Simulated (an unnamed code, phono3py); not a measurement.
# Scattering channels in BN (F-43m), one at a time

Aim: with force constants in hand, see how mesh, solver, isotopes and boundaries change the conductivity of BN. The starting cell is a computed one from a database.

Method: DFT LDA, scalar-relativistic, plane waves, PAW; PAW set soft_1, in the unnamed code and phono3py 4.10.0.

### 1. The starting structure

It takes space group F-43m (No. 216, cubic). Conventional cell: a = 3.580 Å, b = 3.580 Å, c = 3.580 Å, α = 90.00°, β = 90.00°, γ = 90.00°. Nearest to B lie 4 N at 1.55 Å. Nearest to N lie 4 B at 1.55 Å. Farther neighbours and most contacts between anions are not listed.

### 2. Where the constants come from

File input.yaml:

```yaml
crystal:
  lattice:
    - [0.0, 1.7899255272, 1.7899255272]
    - [1.7899255272, 0.0, 1.7899255272]
    - [1.7899255272, 1.7899255272, 0.0]
  atoms:
    - { symbol: B, position: [0.0, 0.0, 0.0] }
    - { symbol: "N", position: [0.75, 0.75, 0.75] }
kpoints:
  mp_grid: { grid: [12, 12, 12] }
hamiltonian:
  xc: lda
  pseudopotentials: { kind: paw, paw: { folder: soft_1 }, xc_functional: pbe }
scf:
  occupations: { method: fixed }
  lower_state_search: "off"
output:
  eigenvalues: true
phonons:
  method: fd
  dielectric: true
  supercell: [4, 4, 4]
  temperatures: { t_max: 1000, t_step: 50 }
  qpath:
    path:
      - [[0.0, 0.0, 0.0], [0.5, 0.0, 0.5], [0.5, 0.25, 0.75], [0.375, 0.375, 0.75], [0.0, 0.0, 0.0], [0.5, 0.5, 0.5], [0.625, 0.25, 0.625], [0.5, 0.25, 0.75], [0.5, 0.5, 0.5], [0.375, 0.375, 0.75]]
      - [[0.625, 0.25, 0.625], [0.5, 0.0, 0.5]]
    npoints: 10
  third_order: { supercell: [4, 4, 4], pair_cutoff: 3.118 }
  lattice_thermal_conductivity:
    qmesh: [29, 29, 29]
    temperatures: [100.0, 150.0, 200.0, 300.0, 400.0, 500.0, 600.0, 800.0]
    isotope_mass_variance:
      - { species: B, variance: 0.001354 }
      - { species: "N", variance: 1.838e-05 }
    solution: relaxation_time
```

Launch:

```console
$ dft run input.yaml --threads 18 --pin off --max-ram 92160MiB --backend cuda --events-out ev --progress --plain --runs-dir out --max-vram 78GiB
```

Wall time 2.6 min (1 × NVIDIA GB200 with 18 threads of Arm Neoverse V2, shared host); peak memory 2.5 GiB; 28 min of CPU time.

This step gave:

* highest frequency: 1295 cm⁻¹
* κ at 300 K (relaxation time): 848.8 W/m/K
* dipole term: run
* third-order blocks: 842

### 3. Relaxation-time solution

The base run: each mode relaxes on its own with natural isotopes, and rates are split into normal and umklapp parts.

This step: DFT LDA, scalar-relativistic, plane waves, PAW; PAW set soft_1; phono3py on the unnamed code's force constants (phono3py 4.10.0).

File phono3py.yaml:

```yaml
phono3py:
  version: "4.10.0"
  frequency_unit_conversion_factor: 15.633302
  symmetry_tolerance: 1.00000e-05

physical_unit:
  atomic_mass: "AMU"
  length: "angstrom"

space_group:
  type: "F-43m"
  number: 216
  Hall_symbol: "F -4 2 3"

primitive_matrix:
- [  1.000000000000000,  0.000000000000000,  0.000000000000000 ]
- [  0.000000000000000,  1.000000000000000,  0.000000000000000 ]
- [  0.000000000000000,  0.000000000000000,  1.000000000000000 ]

supercell_matrix:
- [   4,   0,   0 ]
- [   0,   4,   0 ]
- [   0,   0,   4 ]

# [primitive_cell block left out]
unit_cell:
  lattice:
  - [     0.000000000000000,     1.789925527200000,     1.789925527200000 ] # a
  - [     1.789925527200000,     0.000000000000000,     1.789925527200000 ] # b
  - [     1.789925527200000,     1.789925527200000,     0.000000000000000 ] # c
  points:
  - symbol: B # 1
    coordinates: [  0.000000000000000,  0.000000000000000,  0.000000000000000 ]
    mass: 10.810000
    reduced_to: 1
  - symbol: N # 2
    coordinates: [  0.750000000000000,  0.750000000000000,  0.750000000000000 ]
    mass: 14.007000
    reduced_to: 2

# [supercell block left out]
phonon_supercell_matrix:
- [   4,   0,   0 ]
- [   0,   4,   0 ]
- [   0,   0,   4 ]

# [phonon_primitive_cell block left out]
# [phonon_supercell block left out]
nac:
  born_effective_charge:
  - # 1 (B)
    - [  1.877320746214924,  0.000000000000000,  0.000000000000000 ]
    - [  0.000000000000000,  1.877320746214924,  0.000000000000000 ]
    - [  0.000000000000000,  0.000000000000000,  1.877320746214924 ]
  - # 2 (N)
    - [ -1.877320746214924,  0.000000000000000,  0.000000000000000 ]
    - [  0.000000000000000, -1.877320746214924,  0.000000000000000 ]
    - [  0.000000000000000,  0.000000000000000, -1.877320746214924 ]
  dielectric_constant:
    - [  4.566098605399384,  0.000000000000000,  0.000000000000000 ]
    - [  0.000000000000000,  4.566098605399384,  0.000000000000000 ]
    - [  0.000000000000000,  0.000000000000000,  4.566098605399384 ]
  unit_conversion_factor: 14.399645
```

Launch:

```console
$ phono3py phono3py.yaml --mesh 29 29 29 --br --isotope --nu --ts 100 150 200 300 400 500 600 800
```

Log:

```text
Rust backend (phonors) using rayon (8 threads).
Running in phono3py.load mode.
Spglib version 2.8.0
----------------------------- General settings -----------------------------
Run mode: conductivity-RTA
HDF5 data compression filter: gzip
Crystal structure was read from "phono3py.yaml".
Supercell (dim): [4 4 4]
Phonon supercell (dim-fc2): [4 4 4]
Primitive matrix:
  [1. 0. 0.]
  [0. 1. 0.]
  [0. 0. 1.]
Spacegroup: F-43m (216)
Use -v option to watch primitive cell, unit cell, and supercell structures.
NAC parameters were read from "phono3py.yaml".
fc3 was read from "fc3.hdf5".
fc2 was read from "fc2.hdf5".
----------------------------- Force constants ------------------------------
Max drift of fc3: -0.00000300 (yyy) -0.00000300 (yyy) -0.00000300 (yyy)
Max drift of fc2: 0.00000700 (yy) 0.00000700 (yy)
--------------------------- Calculation settings ---------------------------
Non-analytical term correction (NAC): True
NAC unit conversion factor:  14.39964
BZ integration: Tetrahedron-method
Temperature:  100.0  150.0  200.0  300.0  400.0 ... 800.0
Cutoff frequency: 0.01
Mesh sampling: [ 29 29 29 ]
Generating grid system ... [ 29 29 29 ]
fc3-r2q-transformation over three atoms: True
--------------------------- Phonon calculations ----------------------------
Use NAC by Gonze et al. (no real space sum in current implementation)
  PRB 50, 13035(R) (1994), PRB 55, 10355 (1997)
  G-cutoff distance: 1.84, Number of G-points: 307, Lambda: 0.41
Running harmonic phonon calculations...
-------------------- Lattice thermal conductivity (RTA) --------------------
Running heat capacity calculations...
Running velocity calculations...
Running isotope scattering calculations with tetrahedron method...
======================= Grid point 0 (1/680) =======================
q-point: ( 0.00  0.00  0.00)
Boundary mean free path (millimeter): 1000.000
Mass variance parameters: 1.35e-03 1.84e-05
Number of triplets: 680
Frequency     group velocity (x, y, z)     |gv|
   0.004   (   0.000    0.000   -0.000)    0.000
   0.004   (   0.000    0.000   -0.000)    0.000
   0.004   (  -0.000    0.000    0.000)    0.000
[...]
======================= Grid point 1 (2/680) =======================
q-point: ( 0.03  0.00  0.00)
Boundary mean free path (millimeter): 1000.000
Mass variance parameters: 1.35e-03 1.84e-05
Number of triplets: 2255
Frequency     group velocity (x, y, z)     |gv|
[...]
31.960   (   1.376   -1.376   -1.376)    2.382
  38.847   (   1.247   -1.247   -1.247)    2.160
[317 grid points left out]
======================= Grid point 1045 (320/680) =======================
q-point: (-0.24  0.21  0.03)
Boundary mean free path (millimeter): 1000.000
Mass variance parameters: 1.35e-03 1.84e-05
Number of triplets: 12195
```

The job ended after 25 min (8 threads of Arm Neoverse N1, shared host; peak memory 0.13 GiB).

The run was cut off at its time limit.

### 4. Outcome

```yaml
kappa_at_300_k: not obtained
```

The base run gave no result, so no conductivity is quoted.

[Logs are printed without paths, hosts, clocks, repeated set-up lines and the standing remarks that a program may print on its own settings, such as how far it seeks lower states.]

[Hosts, paths, dates, database ids (printed as entryN), source tags and the programs' standing remarks are cut or masked in the printed files.]

[A step with changed settings may run another functional than the one named; its input shows which.]

[Pressures of single members of a volume series are the stress at the run's cutoff; with an incomplete basis they can lie off −dE/dV of the same runs, and they are not shown converged.]
